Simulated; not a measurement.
# Charge state +1 of V_H in AlH3 (Fd-3m), part 2 of 2

How does the lattice of AlH3 (Fd-3m) respond to V_H at charge +1, and which states lie at the filling edge? The model is a cell of 128 host atoms with 1 H taken out.

Plane-wave PAW DFT, PBEsol; relaxation and single points of a defect supercell at fixed charge in a uniform background.

So far: Starting point; Relaxation, PBEsol.

## Step 3: Levels and charges at this geometry

Level of this step: plane-wave PAW DFT, PBEsol; single point of a charged defect supercell on the structure relaxed with PBEsol.

The relaxed structure is kept and the sampling changed to a 2×2×2 shifted mesh. This run also reports how far each state near the gap is spread.

The sampling is now a 2×2×2 shifted mesh.

File qp1.point/input.yaml:

```yaml
crystal:
  checkpoint: "../qp1.relax.run"
  host: checkpoint
total_charge: 1
basis:
  ecutwfc: 420
  xc_grid: 2
hamiltonian:
  xc: pbesol
kpoints:
  mp_grid: { grid: [2, 2, 2], shift: [0.5, 0.5, 0.5] }
scf:
  occupations: { method: fermi_dirac, width: 0.01 }
  max_iter: 60
output:
  forces: true
  eigenvalues: true
  charged_corrections:
    epsilon: 3.61
    static_epsilon: 7.73
    defect_position: [0.347455, 0.347455, 0.652545]
  eigenstates: { localisation: true }
  populations: true
  band_densities: [{ bands: [v1, v1] }, { bands: [c1, c1] }]
  write_density: true
  write_potential: true
  volumetric_format: npy
  elf: true
checkpoint:
  read: "../qp1.relax.run"
  write: "../qp1.point.run"
  compress: false
  write_wavefunctions: false
  write_every: 100000
```

The run is started by

```bash
dft run input.yaml --threads 4 --pin off --max-ram 6594MiB --backend cpu --events-out ev --progress --plain --runs-dir out
```

Numbers of over 12 decimals in the logs are rounded to 6 here.

Log:

```text
[...]
crystal.checkpoint: the structure is that of <dir>, a `relax` run, at its step 14: its result, under pbesol at a charge of 1 e; 127 atoms read, 0 with a starting moment; crystal.structure_sha256 for this input is
[...]
Crystal: 127 atoms, lattice volume = 1468.243 Å³
Basis set: ecut = 420 eV, 28763 PW (Γ), exchange–correlation on 180×180×180 points (8 copies of the dense FFT grid, shifted against one another)
Bands: 222, of which v1, the nominal top of the filled ones, is band 95 counted from 1 (94 counted from 0)
Symmetry: 1 space group operations
[...]
k-points: 4 of 8 (time reversal used)
[...]
iter 1 solved again at ethr=1.29e-6 eV; its pass at ethr=3.10e-3 eV (dr2=2.45e-3 eV) is discarded
[...]
SCF iter   5: F=-18271.573499 eV  HF=-18271.573499 eV  |F-HF|=3.80e-8  |Δ(HF+E_count)|=   4.14e-7  Δρ=1.07e-6  dr2=4.68e-8  ethr=5.26e-11  ⟨swp⟩=19.5  Hψ=6676  notcnv=0
SCF 1 converged in 5 iterations: F = -18271.573499 eV  dr2 = 4.68e-8
[...]
WARN: The input density's exchange-correlation potential varies sharply where the density is thin. Do not read a vacuum level from v_tot or v_xc, or from such a field of the output density. [...]
SCF converged after 5 iterations
Free energy (F): -18271.573499 eV
[...]
Internal energy: -18271.573499 eV  (E = F + TS)
E sigma→0 (E₀):  -18271.573499 eV
Fermi energy:    1.131224 eV
[...]
--- Forces (eV/Å), atoms counted from 1 ---
  atom   1  Al    -0.00048865    -0.00264379    -0.00385382
  atom   2  Al     0.00119731     0.00299124    -0.00416755
  [... 10 atoms left out ...]
  atom  13  H      0.00289096     0.01095613     0.00918682
  [... 1 atom left out ...]
  atom  15  H      0.01464225     0.00277141     0.00360833
  [... 3 atoms left out ...]
  atom  19  Al     0.00821669     0.01244096     0.00214885
  atom  20  Al    -0.00761669    -0.01260545     0.00225992
  [... 1 atom left out ...]
  atom  22  H      0.00513641    -0.01156623    -0.00492580
  atom  23  H     -0.00597768     0.01063887    -0.00459274
  atom  24  H     -0.00654518     0.00213842    -0.00314625
  atom  25  H      0.00850763    -0.00084790    -0.00072200
  [... 3 atoms left out ...]
  atom  29  H     -0.00193982    -0.01077973     0.00859905
  [... 1 atom left out ...]
  atom  31  H     -0.01509600    -0.00223408     0.00385609
  [... 96 atoms left out ...]
  max |Σ_I F_I| component: 4.17e-5 eV/Å
--- Charged-cell corrections in eV (Makov–Payne, q = +1.000 e, ε = 3.610 of the electrons, 7.730 with the ions) ---
[...]
E_corr1          = +0.506821  (monopole, q²α_M/2εL)
  F Makov-Payne    = n/a  (the rows are of the electrons' constant alone; dft place-levels tells what screens the charge)
[...]
--- Band table (eV) ---
[...]
[... further k-points left out ...]
--- Löwdin populations: 127 sites ---
  site symbol       q [e]
     0     Al      2.2984
     1     Al      2.2985
  [... 10 atoms left out ...]
    12      H      1.2020
  [... 1 atom left out ...]
    14      H      1.1792
  [... 3 atoms left out ...]
    18     Al      2.2589
    19     Al      2.2587
  [... 1 atom left out ...]
    21      H      1.2031
    22      H      1.2031
    23      H      1.2030
    24      H      1.2032
  [... 3 atoms left out ...]
    28      H      1.2020
  [... 1 atom left out ...]
    30      H      1.1792
  [... 96 atoms left out ...]
  spilling = 0.013817 (of n_electrons = 190.000000)
--- Band densities, each state counted as filled ---
  window                                       electrons  max residual (eV)  cut levels
  bands: [v1, v1]                               2.000000             1.0e-9           0
  bands: [c1, c1]                               2.000000             3.9e-4           0
```

It took 80 s on 4 threads of Arm Neoverse V2, shared host; peak memory 5.5 GiB; 5.3 min of CPU time.

Reading the cycles: dr2 is the Hartree energy of the density residual (eV), the measure of convergence; HF is the Harris–Foulkes estimate of the energy, which meets the free energy F at convergence.

Under PBEsol at a 2×2×2 shifted mesh the largest force component on this structure is 0.02 eV/Å.

From eigenstates.tsv, first k-point; energies on the run's zero. The participation number counts the atoms that a state is spread over, of 127; bands count from 0.

| spin | band | energy (eV) | occupation | participation | largest share on | share |
| --- | --- | --- | --- | --- | --- | --- |
| both | 89 | -1.164 | 2.00 | 62.3 | H71 | 0.05 |
| both | 90 | -1.132 | 2.00 | 62.7 | H107 | 0.06 |
| both | 91 | -1.105 | 2.00 | 64.2 | H111 | 0.04 |
| both | 92 | -1.079 | 2.00 | 67.6 | H55 | 0.04 |
| both | 93 | -0.422 | 2.00 | 70.0 | H75 | 0.02 |
| both | 94 | -0.262 | 2.00 | 75.8 | H103 | 0.02 |
| both | 95 | 2.525 | 0.00 | 39.3 | H24 | 0.06 |
| both | 96 | 2.922 | 0.00 | 92.4 | Al18 | 0.03 |
| both | 97 | 2.932 | 0.00 | 95.2 | Al17 | 0.03 |
| both | 98 | 2.975 | 0.00 | 99.7 | Al33 | 0.03 |
| both | 99 | 2.989 | 0.00 | 94.8 | Al51 | 0.02 |

Under PBEsol at the first k-point of a 2×2×2 shifted mesh, the highest filled state is spread over 76 of 127 atoms, and the lowest empty one, 2.79 eV above it, is spread over 39 of 127 atoms.

Löwdin populations of the atoms near the centre, and their excess over far atoms of the same element, which can also hold differences between inequivalent host sites (the log counts sites from 0):

| atom | distance from the centre (Å) | electrons | excess |
| --- | --- | --- | --- |
| H24 | 1.90 | 1.203 | 0.003 |
| H25 | 1.90 | 1.203 | 0.003 |
| Al19 | 1.98 | 2.259 | -0.038 |
| Al20 | 1.98 | 2.259 | -0.038 |
| H31 | 2.18 | 1.179 | -0.021 |
| H15 | 2.18 | 1.179 | -0.021 |
| H13 | 2.37 | 1.202 | 0.002 |
| H29 | 2.38 | 1.202 | 0.002 |

Smooth density of the highest filled band in the ac plane at fractional y = 0.348, through the centre, with atoms of Al and H within 0.45 Å of it.

Ten steps, logarithmic in the rise over the least value, from '0' (0.00 × 1e-2 Å⁻³) to '9' (2.87 × 1e-2 Å⁻³), each cell a mean:
```
310001234432235543100001234543124554
431000123331123554312332224543102455
431011111222101344323566422333100245
321234432122210122213578753122111112
111245775322212223211356653112222332
211124676422223443212233332233213443
213442234332222343213565311356542233
114677521222111222113689752368874211
013689853122111000002579975247986310
001357764222210000000246765324565310
000023443212211100000012333211222210
000000111011233321000000122222233331
210111001121134554211111134443124554
322343321111113455322343224543112455
322467642111101234323577532333100134
212468864222211011213579864122111212
211245665323222332211357765212223443
312332233211123444311333333222223555
324676421133322344213566420245542344
213689863135653222113589863257875222
001469975325775310001479985347997420
000124665312454310000135676424666421
000001122111122210000001233212233210
000001223222233321000000123222123322
```
Columns run along a (12.8 Å), rows up along c (12.8 Å). Atoms in or near the plane, at fractional coordinates: Al at (0.06, 0.32), Al at (0.31, 0.07), Al at (0.32, 0.31), H at (0.35, 0.15), H at (0.15, 0.16), H at (0.16, 0.35), Al at (0.06, 0.80), Al at (0.31, 0.55), Al at (0.31, 0.84), H at (0.15, 0.64), H at (0.19, 0.79), Al at (0.57, 0.31), Al at (0.82, 0.06), Al at (0.81, 0.31) and more.

Smooth density of the lowest empty band in the ac plane at fractional y = 0.348, through the centre, with atoms of Al and H within 0.45 Å of it.

Values in Å⁻³, 13 rows by 16 columns, each cell a mean:
```
0.004 0.004 0.003 0.001 0.000 0.001 0.003 0.001 0.000 0.000 0.000 0.001 0.000 0.001 0.001 0.001
0.012 0.024 0.013 0.003 0.001 0.001 0.003 0.005 0.002 0.002 0.001 0.002 0.002 0.000 0.001 0.001
0.004 0.029 0.037 0.007 0.018 0.018 0.004 0.015 0.008 0.003 0.001 0.001 0.001 0.001 0.000 0.001
0.004 0.011 0.010 0.004 0.042 0.067 0.024 0.004 0.010 0.004 0.001 0.000 0.000 0.001 0.001 0.001
0.001 0.003 0.002 0.013 0.053 0.059 0.029 0.006 0.001 0.001 0.002 0.003 0.001 0.001 0.000 0.000
0.000 0.000 0.000 0.007 0.029 0.060 0.030 0.008 0.001 0.000 0.001 0.003 0.001 0.001 0.001 0.000
0.000 0.000 0.000 0.001 0.001 0.006 0.010 0.003 0.001 0.000 0.000 0.001 0.001 0.001 0.001 0.000
0.001 0.001 0.000 0.001 0.001 0.001 0.001 0.002 0.001 0.000 0.000 0.000 0.000 0.000 0.000 0.000
0.001 0.003 0.002 0.002 0.005 0.003 0.001 0.002 0.001 0.000 0.001 0.000 0.000 0.000 0.000 0.001
0.001 0.001 0.001 0.001 0.005 0.007 0.005 0.001 0.001 0.001 0.000 0.000 0.000 0.000 0.000 0.000
0.000 0.001 0.001 0.000 0.002 0.005 0.004 0.001 0.000 0.001 0.001 0.000 0.000 0.001 0.000 0.000
0.000 0.000 0.001 0.001 0.002 0.006 0.003 0.000 0.000 0.000 0.000 0.001 0.000 0.000 0.000 0.000
0.001 0.001 0.001 0.000 0.001 0.006 0.008 0.002 0.000 0.000 0.000 0.001 0.001 0.000 0.000 0.000
```
Columns run along a (12.8 Å), rows up along c (12.8 Å). Atoms in or near the plane, at fractional coordinates: Al at (0.06, 0.32), Al at (0.31, 0.07), Al at (0.32, 0.31), H at (0.35, 0.15), H at (0.15, 0.16), H at (0.16, 0.35), Al at (0.06, 0.80), Al at (0.31, 0.55), Al at (0.31, 0.84), H at (0.15, 0.64), H at (0.19, 0.79), Al at (0.57, 0.31), Al at (0.82, 0.06), Al at (0.81, 0.31) and more.

ELF in the ac plane at fractional y = 0.348, through the centre, with atoms of Al and H within 0.45 Å of it. It is the smooth field of the valence electrons, not physical close to the nuclei.

Values in units of 1e-1, 13 rows by 16 columns, each cell a mean:
```
 4.7  0.3  3.3  8.7  7.4  2.3  6.0  7.0  1.4  4.4  2.6  6.4  7.6  2.6  5.1  8.9
 4.2  2.7  6.2  4.1  2.9  1.7  1.7  4.2  2.4  8.4  9.6  5.2  3.6  2.2  1.2  4.6
 0.7  2.6  9.5  9.7  3.7  1.7  5.4  4.3  0.9  3.0  8.3  7.7  0.9  1.1  4.5  4.4
 2.7  4.9  5.6  6.6  6.0  2.0  6.2  8.5  3.0  6.3  6.3  2.2  6.2  6.8  4.0  6.4
 0.9  8.3  9.8  5.9  1.4  0.8  0.9  3.6  1.2  6.9 10.0  7.4  5.9  9.9  8.3  1.4
 0.1  3.0  7.1  6.7  1.1  1.8  1.3  0.4  0.0  1.1  4.6  5.4  0.9  3.7  5.1  1.3
 1.0  0.6  0.5  2.5  2.3  1.8  5.3  5.8  0.8  0.7  0.8  5.3  4.6  1.7  5.0  5.6
 3.2  6.4  7.1  2.9  3.6  1.8  3.0  6.5  2.9  6.7  6.7  4.3  6.6  2.6  2.5  6.4
 0.9  5.3  9.8  8.4  1.8  2.0  2.1  2.6  1.2  5.8  9.9  8.3  1.4  1.6  2.6  2.8
 2.7  3.2  5.4  4.8  2.6  2.3  5.0  7.5  2.6  2.6  5.5  4.9  2.7  2.3  5.2  8.0
 2.5  7.1  9.7  5.3  6.0  9.7  6.0  4.1  2.7  7.1  9.5  5.0  6.1  9.7  6.0  3.9
 0.1  2.3  7.3  8.1  2.5  8.1  9.4  3.4  0.2  2.9  8.4  8.8  3.2  8.2  9.2  3.0
 0.3  0.2  3.4  5.2  1.9  1.0  3.5  1.3  0.1  0.1  1.0  3.7  1.8  0.9  3.5  2.1
```
Columns run along a (12.8 Å), rows up along c (12.8 Å). Atoms in or near the plane, at fractional coordinates: Al at (0.06, 0.32), Al at (0.31, 0.07), Al at (0.32, 0.31), H at (0.35, 0.15), H at (0.15, 0.16), H at (0.16, 0.35), Al at (0.06, 0.80), Al at (0.31, 0.55), Al at (0.31, 0.84), H at (0.15, 0.64), H at (0.19, 0.79), Al at (0.57, 0.31), Al at (0.82, 0.06), Al at (0.81, 0.31) and more.

From the caveats of place-levels on the PBEsol run of this state at a 2×2×2 shifted mesh, each cut to its opening words:

- charge +1: how wide its charge is, is not read beside other atoms or cores, and a band state would take no correction
- charge +1: its displacements don't fall off away from the defect: farther atoms stand 0.038 Å off the host's places

## Step 4: What came out

```json
{
  "charge": "+1",
  "total moment": "none, the run has no spin polarisation",
  "energy gained in the first finished relaxation of this state as set up": "1.38 eV, from the randomly displaced start",
  "largest displacement from the ideal sites": "0.69 Å",
  "atoms nearest to the centre": "H 1.90, H 1.90, Al 1.98, Al 1.98, H 2.18, H 2.18 Å",
  "correction by place-levels, image charge and alignment (PBEsol)": "0.20 eV",
  "highest filled state at the first k-point": "spread over 76 of 127 atoms",
  "lowest empty state at the first k-point": "2.79 eV above it, spread over 39 of 127 atoms"
}
```

At charge +1 the cell relaxes by 1.38 eV from its start (a figure that depends in part on that start) in its first finished relaxation; after the last one (PBEsol) atoms stand up to 0.69 Å from the ideal sites; at the first k-point the highest filled state is spread over 76 of 127 atoms and the lowest empty one lies 2.79 eV above it. place-levels (PBEsol) holds charge +1 at 0 μB, and puts (+1/0) at 1.67 eV above the valence top, with a gap of 2.94 eV. The energy fell by 1.378 eV from the randomly displaced start; against the sites as typed, H24 ends farthest off, by 0.69 Å, once the mean shift is taken out. Limits: PBEsol makes the gap too small and tends to spread out bound carriers.

[Logs are printed without paths, hosts, clocks, repeated set-up lines and the standing remarks that a program may print on its own settings, such as how far it seeks lower states.]

[Hosts, paths, dates, database ids (printed as entryN), source tags and the programs' standing remarks are cut or masked in the printed files.]

[A defect's name tells the site on which it was built; relaxed atoms can leave that site.]

[For some hosts the program warned that the k-mesh of the response run may be too coarse for force constants and the static dielectric constant; such warnings are not shown here.]
